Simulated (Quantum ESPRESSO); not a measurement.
# VAu4: parallel and opposed starts, part 2 of 3

Wanted: the moments of VAu4 and the energy of each order that was tried.

Quantum ESPRESSO 7.5; PBEsol; plane waves with GBRV 1.5 PBEsol potentials, no spin-orbit coupling.

So far, absolute magnetization (μB): step 2 (run 1 (ferro +)) 2.18.

### 3. Run 2, typed as antiferro q=(0,0,1/2) +−

This order needs a doubled cell of 10 atoms. The wavevector q is in fractions of the reciprocal vectors of the crystal's primitive cell, as the cells of these inputs are built from it; moments change sign between cells as cos(2π q·R).

Contents of pw.in:

```
&CONTROL
  calculation = 'scf'
  prefix = 'pwscf'
  outdir = './tmp'
  pseudo_dir = './pseudo'
  disk_io = 'nowf'
/
&SYSTEM
  ibrav = 0
  celldm(1) = 8
  nat = 10
  ntyp = 3
  ecutwfc = 40
  ecutrho = 280
  nbnd = 72
  occupations = 'smearing'
  smearing = 'fd'
  degauss = 0.00734986
  nspin = 2
  starting_magnetization(1) = 0.1154
  starting_magnetization(2) = -0.1154
  starting_magnetization(3) = 0
/
&ELECTRONS
  conv_thr = 2d-08
  electron_maxstep = 150
  mixing_beta = 0.3
/
ATOMIC_SPECIES
V1     50.9415 v_pbesol_v1.4.uspp.F.UPF
V2     50.9415 v_pbesol_v1.4.uspp.F.UPF
Au    196.9666 au_pbesol_v1.uspp.F.UPF
CELL_PARAMETERS alat
  -0.7666442138452    0.7666442138452    0.4759813864059
   0.7666442138452   -0.7666442138452    0.4759813864059
   1.5332884276903    1.5332884276903   -0.9519627728117
ATOMIC_POSITIONS crystal
V1      0.0000000000    0.0000000000    0.0000000000
V2      0.0000000000    0.0000000000    0.5000000000
Au      0.6034164200    0.2047435500    0.4040799850
Au      0.6034164200    0.2047435500    0.9040799850
Au      0.3965835800    0.7952564500    0.0959200150
Au      0.3965835800    0.7952564500    0.5959200150
Au      0.2047435500    0.3965835800    0.3006635650
Au      0.2047435500    0.3965835800    0.8006635650
Au      0.7952564500    0.6034164200    0.1993364350
Au      0.7952564500    0.6034164200    0.6993364350
K_POINTS automatic
8 8 4 0 0 0
```

On the command line:

```bash
OMP_NUM_THREADS=1 mpirun -n 4 pw.x -nk 4 -in pw.in > pw.out
```

Output:

```text
[banner, memory and clock lines left out]
Program PWSCF v.7.5 starts

     Message from routine setup:
     using ibrav=0 with symmetry is DISCOURAGED, use correct ibrav instead

     bravais-lattice index     =            0
     lattice parameter (alat)  =       8.0000  a.u.
     unit-cell volume          =    1145.8760 (a.u.)^3
     number of atoms/cell      =           10
     number of atomic types    =            3
     number of electrons       =       114.00
     number of Kohn-Sham states=           72
     kinetic-energy cutoff     =      40.0000  Ry
     charge density cutoff     =     280.0000  Ry
     scf convergence threshold =      2.0E-08
     mixing beta               =       0.3000
     number of iterations used =            8  plain     mixing
     Exchange-correlation= SLA  PW   PSX  PSC
                           (   1   4  10   8   0   0   0)

     celldm(1)=   8.000000  celldm(2)=   0.000000  celldm(3)=   0.000000
     celldm(4)=   0.000000  celldm(5)=   0.000000  celldm(6)=   0.000000

     crystal axes: (cart. coord. in units of alat)
               a(1) = (  -0.766644   0.766644   0.475981 )
               a(2) = (   0.766644  -0.766644   0.475981 )
               a(3) = (   1.533288   1.533288  -0.951963 )

     reciprocal axes: (cart. coord. in units 2 pi/alat)
               b(1) = ( -0.000000  0.652193  1.050461 )
               b(2) = (  0.652193 -0.000000  1.050461 )
               b(3) = (  0.326097  0.326097  0.000000 )

     PseudoPot. # 1 for V  read from file:
     v_pbesol_v1.4.uspp.F.UPF
     Pseudo is Ultrasoft + core correction, Zval = 13.0

     PseudoPot. # 2 for V  read from file:
     v_pbesol_v1.4.uspp.F.UPF
     Pseudo is Ultrasoft + core correction, Zval = 13.0

     PseudoPot. # 3 for Au read from file:
     au_pbesol_v1.uspp.F.UPF
     Pseudo is Ultrasoft + core correction, Zval = 11.0

     atomic species   valence    mass     pseudopotential
     V1               13.00    50.94150     V ( 1.00)
     V2               13.00    50.94150     V ( 1.00)
     Au               11.00   196.96660     Au( 1.00)

     Starting magnetic structure
     atomic species   magnetization
     V1              0.115
     V2             -0.115
     Au              0.000

      4 Sym. Ops., with inversion, found

   Cartesian axes

     site n.     atom                  positions (alat units)
         1        V1     tau(   1) = (   0.0000000   0.0000000   0.0000000  )
         2        V2     tau(   2) = (   0.7666442   0.7666442  -0.4759814  )
         3        Au     tau(   3) = (   0.3139309   0.9252114   0.0000000  )
         4        Au     tau(   4) = (   1.0805751   1.6918556  -0.4759814  )
         5        Au     tau(   5) = (   0.4527133  -0.1585672   0.4759814  )
         6        Au     tau(   6) = (   1.2193575   0.6080770   0.0000000  )
         7        Au     tau(   7) = (   0.6080770   0.3139309   0.0000000  )
         8        Au     tau(   8) = (   1.3747212   1.0805751  -0.4759814  )
         9        Au     tau(   9) = (   0.1585672   0.4527133   0.4759814  )
        10        Au     tau(  10) = (   0.9252114   1.2193575   0.0000000  )

     number of k points=    78  Fermi-Dirac smearing, width (Ry)=  0.0073
                       cart. coord. in units 2pi/alat
        k(    1) = (   0.0000000   0.0000000   0.0000000), wk =   0.0039062
        k(    2) = (   0.0815241   0.0815241   0.0000000), wk =   0.0078125
        k(    3) = (  -0.1630483  -0.1630483   0.0000000), wk =   0.0039062
        k(    4) = (   0.0815241  -0.0000000   0.1313077), wk =   0.0156250
        k(    5) = (   0.1630483   0.0815241   0.1313077), wk =   0.0156250
        [... 73 further k-points ...]

     Dense  grid:    90703 G-vectors     FFT dimensions: (  54,  54, 108)

     Smooth grid:    39161 G-vectors     FFT dimensions: (  40,  40,  80)

     Generating pointlists ...
     new r_m :   0.2788 (alat units)  2.2300 (a.u.) for type    1
     new r_m :   0.2788 (alat units)  2.2300 (a.u.) for type    2
     new r_m :   0.2761 (alat units)  2.2085 (a.u.) for type    3

     Initial potential from superposition of free atoms

     starting charge     113.9968, renormalised to     114.0000

     negative rho (up, down):  7.092E-04 7.092E-04
     Starting wfcs are   92 randomized atomic wfcs

     Self-consistent Calculation

     iteration #  1     ecut=    40.00 Ry     beta= 0.30
     Davidson diagonalization with overlap
     ethr =  1.00E-02,  avg # of iterations =  2.5

     negative rho (up, down):  5.088E-04 5.088E-04

     total energy              =   -1205.80042993 Ry
     estimated scf accuracy    <       5.80805491 Ry

     total magnetization       =    -0.00 Bohr mag/cell
     absolute magnetization    =     4.74 Bohr mag/cell

     iteration #  2     ecut=    40.00 Ry     beta= 0.30
     Davidson diagonalization with overlap
     ethr =  5.09E-03,  avg # of iterations =  2.2

     negative rho (up, down):  6.646E-04 6.645E-04

     total energy              =   -1207.51608971 Ry
     estimated scf accuracy    <      10.91997416 Ry

     total magnetization       =     0.00 Bohr mag/cell
     absolute magnetization    =     0.33 Bohr mag/cell

     [... further iterations left out ...]

     iteration # 19     ecut=    40.00 Ry     beta= 0.30
     Davidson diagonalization with overlap
     ethr =  4.85E-11,  avg # of iterations =  2.0

     negative rho (up, down):  1.393E-03 1.393E-03

     total energy              =   -1207.98117914 Ry
     estimated scf accuracy    <       0.00000002 Ry

     total magnetization       =    -0.00 Bohr mag/cell
     absolute magnetization    =     4.93 Bohr mag/cell

     iteration # 20     ecut=    40.00 Ry     beta= 0.30
     Davidson diagonalization with overlap
     ethr =  2.11E-11,  avg # of iterations =  2.0

     negative rho (up, down):  1.394E-03 1.394E-03

     Magnetic moment per site  (integrated on atomic sphere of radius R)
     atom   1 (R=0.279)  charge= 11.4958  magn=  2.0572
     atom   2 (R=0.279)  charge= 11.4957  magn= -2.0572
     atom   3 (R=0.276)  charge=  9.2443  magn= -0.0221
     atom   4 (R=0.276)  charge=  9.2443  magn=  0.0221
     atom   5 (R=0.276)  charge=  9.2443  magn=  0.0221
     atom   6 (R=0.276)  charge=  9.2443  magn= -0.0221
     atom   7 (R=0.276)  charge=  9.2441  magn=  0.0003
     atom   8 (R=0.276)  charge=  9.2441  magn= -0.0003
     atom   9 (R=0.276)  charge=  9.2441  magn= -0.0003
     atom  10 (R=0.276)  charge=  9.2441  magn=  0.0003

     End of self-consistent calculation

     Number of k-points >= 100: set verbosity='high' to print the bands.

     the Fermi energy is    15.2387 ev

!    total energy              =   -1207.98117914 Ry
     estimated scf accuracy    <          7.0E-09 Ry
     smearing contrib. (-TS)   =      -0.02095930 Ry
     internal energy E=F+TS    =   -1207.96021985 Ry

     The total energy is F=E-TS. E is the sum of the following terms:
     one-electron contribution =     -36.30852823 Ry
     hartree contribution      =     136.73757268 Ry
     xc contribution           =    -534.47614013 Ry
     ewald contribution        =    -773.91312417 Ry

     total magnetization       =     0.00 Bohr mag/cell
     absolute magnetization    =     4.93 Bohr mag/cell

     convergence has been achieved in  20 iterations
```

Run time: 10 min. Hardware: 4 MPI ranks of Arm Neoverse V2, shared host; peak memory 1.9 GiB.

Spin moment in the atom's sphere by atom:

```csv
atom,spin moment in the atom's sphere (μB)
V1,2.06
V2,-2.06
Au3,-0.02
Au4,0.02
Au5,0.02
Au6,-0.02
Au7,0.00
Au8,0.00
Au9,0.00
Au10,0.00
```

Numbers from this step:

| Quantity | Value |
| --- | --- |
| smearing term TS | 0.2852 eV |
| magnetization | 0 μB |
| absolute magnetization | 4.934 μB |
| final state | antiferromagnetic |

Spin density in the ac plane at fractional y = 0.000, with atoms of V within 0.2 Å of it.

Values in e/Å³, 24 rows by 14 columns, each cell a mean:
```
 1.4  0.7  0.2  0.0  0.0  0.0  0.0  0.0  0.0  0.0  0.0  0.1  0.5  1.4
 0.3  0.2  0.1  0.0  0.0  0.0  0.0  0.0  0.0  0.0  0.0  0.1  0.2  0.4
 0.1  0.0  0.0  0.0  0.0  0.0  0.0  0.0  0.0  0.0  0.0  0.0  0.1  0.1
 0.0  0.0  0.0  0.0  0.0  0.0  0.0  0.0  0.0  0.0  0.0  0.0  0.0  0.0
 0.0  0.0  0.0  0.0  0.0  0.0  0.0  0.0  0.0  0.0  0.0  0.0  0.0  0.0
 0.0  0.0  0.0  0.0  0.0  0.0  0.0  0.0  0.0  0.0  0.0  0.0  0.0  0.0
 0.0  0.0  0.0  0.0  0.0  0.0  0.0  0.0  0.0  0.0  0.0  0.0  0.0  0.0
 0.0  0.0  0.0  0.0  0.0  0.0  0.0  0.0  0.0  0.0  0.0  0.0  0.0  0.0
 0.0  0.0  0.0  0.0  0.0  0.0  0.0  0.0  0.0  0.0  0.0  0.0  0.0  0.0
-0.1 -0.1 -0.1  0.0  0.0  0.0  0.0  0.0  0.0  0.0  0.0  0.0 -0.1 -0.1
-0.8 -0.6 -0.2 -0.1  0.0  0.0  0.0  0.0  0.0  0.0  0.0 -0.1 -0.2 -0.5
-1.8 -1.0 -0.2 -0.1  0.0  0.0  0.0  0.0  0.0  0.0  0.0 -0.1 -0.4 -1.5
-1.4 -0.7 -0.2  0.0  0.0  0.0  0.0  0.0  0.0  0.0  0.0 -0.1 -0.5 -1.4
-0.3 -0.2 -0.1  0.0  0.0  0.0  0.0  0.0  0.0  0.0  0.0 -0.1 -0.2 -0.4
-0.1  0.0  0.0  0.0  0.0  0.0  0.0  0.0  0.0  0.0  0.0  0.0 -0.1 -0.1
 0.0  0.0  0.0  0.0  0.0  0.0  0.0  0.0  0.0  0.0  0.0  0.0  0.0  0.0
 0.0  0.0  0.0  0.0  0.0  0.0  0.0  0.0  0.0  0.0  0.0  0.0  0.0  0.0
 0.0  0.0  0.0  0.0  0.0  0.0  0.0  0.0  0.0  0.0  0.0  0.0  0.0  0.0
 0.0  0.0  0.0  0.0  0.0  0.0  0.0  0.0  0.0  0.0  0.0  0.0  0.0  0.0
 0.0  0.0  0.0  0.0  0.0  0.0  0.0  0.0  0.0  0.0  0.0  0.0  0.0  0.0
 0.0  0.0  0.0  0.0  0.0  0.0  0.0  0.0  0.0  0.0  0.0  0.0  0.0  0.0
 0.1  0.1  0.1  0.0  0.0  0.0  0.0  0.0  0.0  0.0  0.0  0.0  0.1  0.1
 0.8  0.6  0.2  0.1  0.0  0.0  0.0  0.0  0.0  0.0  0.0  0.1  0.2  0.5
 1.8  1.0  0.2  0.1  0.0  0.0  0.0  0.0  0.0  0.0  0.0  0.1  0.4  1.5
```
Columns run along a (5.0 Å), rows up along c (10.0 Å). Atoms in or near the plane, at fractional coordinates: V at (0.00, 0.00), V at (0.00, 0.50).

Valence density in the ac plane at fractional y = 0.000, with atoms of V within 0.2 Å of it. It is the smooth field of the valence electrons, not physical close to the nuclei.

Ten steps, logarithmic in the rise over the least value, from '_' (0.12 × 1e0 e/Å³) to '@' (9.55 × 1e0 e/Å³), each cell a mean:
```
@@%%==....::----::....--##@@
**==....::==++==--::....==**
......::--++**++==::..__....
......::--++++++--..________
........::--==--::______....
::::........::....______..::
::....____..::::::::......::
....______::--======::......
..______..--++****==--......
----..__..--++++++==::....::
%%##==....::--==--::....==##
@@@@++......::::::....::##@@
@@%%==....::----::....--##@@
**==....::==++==--::....==**
......::--++**++==::..__....
......::--++++++--..________
........::--==--::______....
::::........::....______..::
::....____..::::::::......::
....______::--======::......
..______..--++****==--......
----..__..--++++++==::....::
%%##==....::--==--::....==##
@@@@++......::::::....::##@@
```
Columns run along a (5.0 Å), rows up along c (10.0 Å). Atoms in or near the plane, at fractional coordinates: V at (0.00, 0.00), V at (0.00, 0.50).

### 4. Run 3 (antiferro q=(0,1/2,0) +−)

The cell is doubled to 10 atoms to hold this order.

Contents of pw.in:

```
&CONTROL
  calculation = 'scf'
  prefix = 'pwscf'
  outdir = './tmp'
  pseudo_dir = './pseudo'
  disk_io = 'nowf'
/
&SYSTEM
  ibrav = 0
  celldm(1) = 8
  nat = 10
  ntyp = 3
  ecutwfc = 40
  ecutrho = 280
  nbnd = 72
  occupations = 'smearing'
  smearing = 'fd'
  degauss = 0.00734986
  nspin = 2
  starting_magnetization(1) = 0.1154
  starting_magnetization(2) = -0.1154
  starting_magnetization(3) = 0
/
&ELECTRONS
  conv_thr = 2d-08
  electron_maxstep = 150
  mixing_beta = 0.3
/
ATOMIC_SPECIES
V1     50.9415 v_pbesol_v1.4.uspp.F.UPF
V2     50.9415 v_pbesol_v1.4.uspp.F.UPF
Au    196.9666 au_pbesol_v1.uspp.F.UPF
CELL_PARAMETERS alat
  -0.7666442138452    0.7666442138452    0.4759813864059
   1.5332884276903   -1.5332884276903    0.9519627728117
   0.7666442138452    0.7666442138452   -0.4759813864059
ATOMIC_POSITIONS crystal
V1      0.0000000000    0.0000000000    0.0000000000
V2      0.0000000000    0.5000000000    0.0000000000
Au      0.6034164200    0.1023717750    0.8081599700
Au      0.6034164200    0.6023717750    0.8081599700
Au      0.3965835800    0.3976282250    0.1918400300
Au      0.3965835800    0.8976282250    0.1918400300
Au      0.2047435500    0.1982917900    0.6013271300
Au      0.2047435500    0.6982917900    0.6013271300
Au      0.7952564500    0.3017082100    0.3986728700
Au      0.7952564500    0.8017082100    0.3986728700
K_POINTS automatic
8 4 8 0 0 0
```

Output:

```text
     [... lines left out ...]
Program PWSCF v.7.5 starts
     [... lines left out ...]
     number of atoms/cell      =           10
     [... lines left out ...]
     number of electrons       =       114.00
     number of Kohn-Sham states=           72
     kinetic-energy cutoff     =      40.0000  Ry
     charge density cutoff     =     280.0000  Ry
     scf convergence threshold =      2.0E-08
     [... lines left out ...]
      2 Sym. Ops., with inversion, found
     [... lines left out ...]
     number of k points=   132  Fermi-Dirac smearing, width (Ry)=  0.0073
     [... lines left out ...]
     iteration # 21     ecut=    40.00 Ry     beta= 0.30
     [... lines left out ...]
     Magnetic moment per site  (integrated on atomic sphere of radius R)
     atom   1 (R=0.279)  charge= 11.4943  magn=  2.0692
     atom   2 (R=0.279)  charge= 11.4943  magn= -2.0693
     atom   3 (R=0.276)  charge=  9.2445  magn=  0.0088
     atom   4 (R=0.276)  charge=  9.2445  magn= -0.0088
     atom   5 (R=0.276)  charge=  9.2445  magn= -0.0088
     atom   6 (R=0.276)  charge=  9.2445  magn=  0.0088
     atom   7 (R=0.276)  charge=  9.2447  magn= -0.0072
     atom   8 (R=0.276)  charge=  9.2447  magn=  0.0072
     atom   9 (R=0.276)  charge=  9.2447  magn=  0.0072
     atom  10 (R=0.276)  charge=  9.2447  magn= -0.0072
     [... lines left out ...]
     the Fermi energy is    15.2546 ev
!    total energy              =   -1207.97838509 Ry
     estimated scf accuracy    <          8.0E-09 Ry
     smearing contrib. (-TS)   =      -0.02199347 Ry
     [... lines left out ...]
     total magnetization       =    -0.00 Bohr mag/cell
     absolute magnetization    =     4.97 Bohr mag/cell
     convergence has been achieved in  21 iterations
```

It took 18 min on 4 MPI ranks; peak memory 2.5 GiB; 72 min of CPU time.

Spin moment in the atom's sphere by atom:

```csv
atom,spin moment in the atom's sphere (μB)
V1,2.07
V2,-2.07
Au3,0.01
Au4,-0.01
Au5,-0.01
Au6,0.01
Au7,-0.01
Au8,0.01
Au9,0.01
Au10,-0.01
```

Numbers from this step:

| Item | Value |
| --- | --- |
| smearing term TS | 0.2992 eV |
| magnetization | 0 μB |
| absolute magnetization | 4.966 μB |
| final state | antiferromagnetic |

### 5. Run 4 (no spin polarisation)

Contents of pw.in:

```
&CONTROL
  calculation = 'scf'
  prefix = 'pwscf'
  outdir = './tmp'
  pseudo_dir = './pseudo'
  disk_io = 'nowf'
/
&SYSTEM
  ibrav = 0
  celldm(1) = 8
  nat = 5
  ntyp = 2
  ecutwfc = 40
  ecutrho = 280
  nbnd = 38
  occupations = 'smearing'
  smearing = 'fd'
  degauss = 0.00734986
/
&ELECTRONS
  conv_thr = 1d-08
  electron_maxstep = 150
  mixing_beta = 0.3
/
ATOMIC_SPECIES
V      50.9415 v_pbesol_v1.4.uspp.F.UPF
Au    196.9666 au_pbesol_v1.uspp.F.UPF
CELL_PARAMETERS alat
  -0.7666442138452    0.7666442138452    0.4759813864059
   0.7666442138452   -0.7666442138452    0.4759813864059
   0.7666442138452    0.7666442138452   -0.4759813864059
ATOMIC_POSITIONS crystal
V       0.0000000000    0.0000000000    0.0000000000
Au      0.6034164200    0.2047435500    0.8081599700
Au      0.3965835800    0.7952564500    0.1918400300
Au      0.2047435500    0.3965835800    0.6013271300
Au      0.7952564500    0.6034164200    0.3986728700
K_POINTS automatic
8 8 8 0 0 0
```

Output:

```text
     [... lines left out ...]
Program PWSCF v.7.5 starts
     [... lines left out ...]
     number of atoms/cell      =            5
     [... lines left out ...]
     number of electrons       =        57.00
     number of Kohn-Sham states=           38
     kinetic-energy cutoff     =      40.0000  Ry
     charge density cutoff     =     280.0000  Ry
     scf convergence threshold =      1.0E-08
     [... lines left out ...]
      8 Sym. Ops., with inversion, found
     [... lines left out ...]
     number of k points=    78  Fermi-Dirac smearing, width (Ry)=  0.0073
     [... lines left out ...]
     iteration # 15     ecut=    40.00 Ry     beta= 0.30
     [... lines left out ...]
     the Fermi energy is    15.3585 ev
!    total energy              =    -603.96832682 Ry
     estimated scf accuracy    <          8.3E-09 Ry
     smearing contrib. (-TS)   =      -0.01622060 Ry
     [... lines left out ...]
     convergence has been achieved in  15 iterations
```

Run time: 53 s. Hardware: 4 MPI ranks; peak memory 0.76 GiB; 3.6 min of CPU time.

This step gave:

* smearing term TS: 0.2207 eV
* final state: non-magnetic (no spin polarisation)

### 6. The states side by side

An order is kept where moments of 0.15 μB or more survive with the typed signs; meshes match where a doubled cell samples the same k points as the first cell.

Orders:

```csv
start,final state,typed order kept,energy over the lowest (meV a seeded atom),largest site moment (μB),net moment (μB a cell of the first run),mesh matched,CPU time (s)
ferro +,ferromagnetic,yes,45.97,1.852,1.961,yes,464.3
"antiferro q=(0,0,1/2) +-",antiferromagnetic,yes,0,2.057,0,yes,2469
"antiferro q=(0,1/2,0) +-",antiferromagnetic,yes,19.01,2.069,0,yes,4320
no spin polarisation,non-magnetic,-,302.9,0,0,yes,213.3
```

### 7. A Heisenberg model

E = −Σ J e·e over ordered pairs of unit vectors, so each pair counts twice. As many shells are taken as there are differences of energy, so the couplings are solved for and no residual tests the model; further shells are folded in, and shells whose pairs keep their relative signs in all orders cancel and are not probed. Couplings from the energies:

```csv
pair,distance (Å),neighbours an atom,J (meV)
V-V,4.03,2,4.752
V-V,5.013,8,-5.746
```

(Continued in part 3 of 3.)

[Logs and program files are shortened in this print: banners, set-up blocks, solver, clock and traceback lines can be left out without a mark of their own.]

[Logs are printed without paths, hosts, clocks, repeated set-up lines and the standing remarks that a program may print on its own settings, such as how far it seeks lower states.]

[Hosts, paths, dates, database ids (printed as entryN), source tags and the programs' standing remarks are cut or masked in the printed files.]

[Where a cell is said to come from a database of computed structures, the database is the Materials Project.]
